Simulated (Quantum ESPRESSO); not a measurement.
# Longitudinal stiffness of the ferromagnetic moment in Mn₃GaC from three fixed-moment energies

**Wanted:** the response of the moment's size, as distinct from its direction, to a strong field and to heat. Mn₃GaC is a metallic antiperovskite studied for magnetic cooling. It is antiferromagnetic at the lowest temperatures, ferromagnetic in a window below room temperature, and paramagnetic above that. A model of its magnetization needs to know whether the manganese moments may be treated as having fixed length.

## Model

Let $M=N_\uparrow-N_\downarrow$ be the ferromagnetic moment per cell in units of $\mu_B$, shared by three manganese atoms. Near its minimum the energy is approximated by a parabola:

$$E(M)\approx E_0+\frac{C}{2}(M-M_0)^2 .$$

This drops all higher powers of $M-M_0$, and the cell is held at its measured size. With points at $M_2-\delta M$, $M_2$ and $M_2+\delta M$, and slope $g$ at $M_2$,

$$E_{3,1}=E_2\pm g\,\delta M+\frac{C}{2}\,\delta M^2 .$$

The sum and difference of these two equations give

$$C=\frac{E_3-2E_2+E_1}{\delta M^2},\qquad g=\frac{E_3-E_1}{2\,\delta M}.$$

Setting the slope $g+C(M-M_2)$ to zero then gives

$$M_0=M_2-\frac{E_3-E_1}{2\,\delta M\,C},\qquad E_0=E_2-\frac{(E_3-E_1)^2}{8\,\delta M^2\,C}.$$

| quantity | symbol | value | unit | origin |
| --- | --- | --- | --- | --- |
| middle moment | $M_2$ | 5.234 | μB | set in the calculation |
| step of the moment | $\delta M$ | 1.308 | μB | set in the calculation |
| temperature | $T$ | 500 | K | chosen condition |
| field | $B$ | 60 | T | chosen condition |

Constants: $\mu_B$ = 5.7884×10⁻⁵ eV/T; $k_B$ = 8.6173×10⁻⁵ eV/K.

Free energy per cell less that at zero moment (computed: Quantum ESPRESSO, PBEsol, k mesh 8×8×8, total moment held fixed, smearing 0.05 eV):

| point | M (μB) | E (meV) |
| --- | --- | --- |
| 1 | 3.925 | −563.47 |
| 2 | 5.234 | −616.74 |
| 3 | 6.542 | −579.28 |

## Curvature and minimum

$$C=\frac{-579.28+2(616.74)-563.47}{1.308^2}=\frac{90.73}{1.308^2}=53.03\ \text{meV}/\mu_B^2$$

$$M_0=5.234+\frac{15.81}{2(1.308)(53.03)}=5.234+\frac{15.81}{138.7}=5.348\ \mu_B$$

$$E_0=-616.74-\frac{(-15.81)^2}{8(1.308)^2(53.03)}=-616.74-\frac{250.0}{725.8}=-617.1\ \text{meV}$$

For scale, take a pure quartic Landau curve with the same minimum, $E=E_0\,[\,2(M/M_0)^2-(M/M_0)^4\,]$. Its second derivative at $M_0$ is $E_0(4-12)/M_0^2$, so

$$C_L=-\frac{8E_0}{M_0^2}=\frac{8(617.1)}{5.348^2}=173\ \text{meV}/\mu_B^2 .$$

The fitted curvature is less than a third of this. Averaged over the three points, the well is therefore much softer than its depth alone would suggest.

## Response to a field

In a field along the moment, $E-\mu_BBM$ is least where $C(M-M_0)=\mu_BB$. The magnetic moment rises by $\mu_B\Delta M$, so

$$\chi_{\rm hf}=\frac{\mu_B\,\Delta M}{B}=\frac{\mu_B^2}{C}.$$

At 60 T, with $10^3$ meV per eV,

$$\Delta M=\frac{\mu_BB}{C}=\frac{5.7884\times10^{-5}\times10^3\times60}{53.03}=0.0655\ \mu_B .$$

Dividing by the field gives $\chi_{\rm hf}$ of roughly 0.0011 $\mu_B$/T per cell.

## Thermal spread

Treat the moment of each cell as an independent classical variable $x=M-M_0$ with Boltzmann weight $e^{-ax^2}$, where $a=C/(2k_BT)$. The limits are extended to infinity and all values of $x$ are given equal measure. Then

$$Z=\int_{-\infty}^{\infty}e^{-ax^2}dx=\sqrt{\frac{\pi}{a}},\qquad \langle\delta M^2\rangle=-\frac{d\ln Z}{da}=\frac{1}{2a}=\frac{k_BT}{C}.$$

At 500 K,

$$\langle\delta M^2\rangle^{1/2}=\sqrt{\frac{8.6173\times10^{-5}\times10^3\times500}{53.03}}=0.901\ \mu_B,$$

$$\rho=\frac{0.901}{5.348}=0.17 .$$

The compound is paramagnetic at this temperature, so the result is a scale for changes in the size of local moments, not the spread of an ordered one.

## Check from the two Fermi levels

At fixed electron number, $dN_\uparrow=dM/2$ and $dN_\downarrow=-dM/2$. Since each Fermi level is the derivative of the free energy with respect to its own electron number (Janak),

$$\frac{dE}{dM}=\frac{E_{F\uparrow}-E_{F\downarrow}}{2}.$$

For reference: half the difference of the Fermi levels at the middle point and the two one-sided slopes (computed: Quantum ESPRESSO, PBEsol, k mesh 8×8×8, total moment held fixed, smearing 0.05 eV):

| quantity | value |
| --- | --- |
| (E_F↑ − E_F↓)/2 at point 2 (meV/μB) | −15.6 |
| slope between points 1 and 2 (meV/μB²) | 62.1 |
| slope between points 2 and 3 (meV/μB²) | 98.4 |

The slope of this quantity between points 1 and 3, which is the mean of the two one-sided slopes, is a second measure of $C$. The two routes average the true curvature $E''$ differently:

$$C_{\rm energy}=\frac{1}{\delta M^2}\int_{-\delta M}^{\delta M}(\delta M-|x|)\,E''(M_2+x)\,dx,$$

$$C_{\rm Fermi}=\frac{1}{2\,\delta M}\int_{-\delta M}^{\delta M}E''(M_2+x)\,dx .$$

The first weights the middle most heavily; the second weights the whole range equally.

| quantity | estimate | reference | unit | estimate less reference |
| --- | --- | --- | --- | --- |
| equilibrium moment per cell | 5.348 | 5.815 (a) | μB | −0.47 (−8.0 %) |
| energy less that at zero moment | −617.1 | −623.2 (a) | meV | +6.1 (+1.0 %) |
| curvature | 53.03 | 80.2 (b) | meV/μB² | −27.2 (−34 %) |

(a) Full calculation: Quantum ESPRESSO, PBEsol, k mesh 8×8×8, free self-consistent run without constraint, smearing 0.05 eV.

(b) Full calculation: Quantum ESPRESSO, PBEsol, k mesh 8×8×8, smearing 0.05 eV, slope of half the difference of the two Fermi levels between points 1 and 3.

## What the misses show

The references use the same functional and settings, so the misses belong to the parabola. For the same reason the table does not test PBEsol itself: it contains no measured moment. The energy agrees closely because point 2 already lies near the bottom of the well; the fit lowers the energy by only about 0.3 meV more.

The moment is the sharper test, and the energies show why it comes out low. From the free minimum at 5.815 $\mu_B$, going down by about 0.58 $\mu_B$ to point 2 costs about 6.5 meV, while going up by about 0.73 $\mu_B$ to point 3 costs about 44 meV. A parabola would make the second cost about 1.6 times the first; it is nearly seven times. Between points 2 and 3 the well is soft below its minimum and hard above it, and the high energy of point 3 pushes the fitted minimum downward. The hardness does not continue outward: a run at a larger moment, not used in the fit, shows the average curvature beyond point 3 falling below both one-sided slopes listed with the Fermi levels.

Written as $2\Delta E/\Delta M^2$, the two sides have curvatures of roughly 40 and 170 meV/$\mu_B^2$. The Fermi levels make the lower side softer still. The free minimum, where half their difference is zero, lies 5.815 − 5.234 = 0.581 $\mu_B$ above point 2, so the average curvature over this stretch is 15.6 / 0.581 = 27 meV/$\mu_B^2$. The 34 % gap between the two measures of $C$ has a related origin: the energy route gives most weight to the soft region around point 2. Neither average is the curvature at the minimum itself.

## Answer and its doubt

In the ferromagnetic cell as PBEsol describes it, the size of the moment is stiff against a field but soft against heat. For the computed equilibrium moment, use the free-run value of 5.815 $\mu_B$ per cell. Before any of this is applied to the real compound, that value should be compared with a measured ferromagnetic moment, which has not been done here.

Take the lowest and highest of the side values, 27 and 170 meV/$\mu_B^2$, as a working range for the curvature at the minimum, not as strict bounds. Since $\Delta M\propto1/C$, a field of 60 T then adds about 0.02 $\mu_B$ at the hard end and 0.0655 × 53.03 / 27 = 0.13 $\mu_B$ at the soft end, at most some 2 % of the moment. The thermal spread is less sensitive, varying as $C^{-1/2}$, and it samples much of the range over which $C$ was averaged. About 0.9 $\mu_B$ is a fair scale, with larger excursions towards small moments. For the computed cell, a fixed-length model is therefore reasonable for the field response, but poor at 500 K if each cell fluctuates independently.

The smearing sets a further limit. It is of Fermi–Dirac form, so 0.05 eV means electrons at 0.05/(8.6173 × 10⁻⁵) = 580 K, and $C$ contains a contribution from their entropy that is not separated here. This electronic temperature is fairly near the 500 K case but far above the ferromagnetic window, where the field response is wanted and $C$ may be different. The ranges above include neither this effect nor the error of the functional.

To do better, compute fixed-moment energies and Fermi levels in steps of 0.1 to 0.2 $\mu_B$ around the free minimum, and repeat them with a smaller smearing and a denser k mesh. The matching measurement is the high-field slope of the magnetization within the ferromagnetic window, with the spin-wave and orbital parts separated.

## Where the formulas hold

- **Field:** the linear response holds while $\Delta M$ is small compared with the distance over which the curvature changes. Beyond that, $E(M)-\mu_BBM$ must be minimized on the full curve. In the antiferromagnetic phase, a field can instead switch the magnetic order, which this model does not describe.
- **Temperature:** the classical formula needs $k_BT$ above the energies of the longitudinal fluctuations and a spread small compared with $M_0$. At lower temperatures quantum fluctuations take over; at higher ones the full, lopsided well is needed. The electronic temperature set by the smearing should also match the case being described.
- **Size:** $C$ describes all cells changing together. For a rigidly coupled block of $n$ cells the energy is $n$ times larger, so the spread per cell falls as $n^{-1/2}$. Real fluctuations have a stiffness that depends on wavelength.
- **Composition and coupling to volume:** carbon deficiency alters the balance between the magnetic phases and calls for a new energy curve. If the volume can follow the moment, the energy away from a fully relaxed minimum can only fall, so the moment becomes softer than at fixed volume.

Measured cost of this study's runs, whether or not they are used above (Quantum ESPRESSO's pw.x, SCF, PBEsol, spin-polarised, Mn3GaC, 5 atoms, k-mesh 8×8×8, cutoff 544.2 eV): 8 runs, 60 to 72 s each, on 2 MPI ranks of Arm Neoverse V1, shared host.

[Starting structures of one or more of these runs were taken from the Crystallography Open Database.]

[This study's Quantum ESPRESSO runs used version 7.5.]
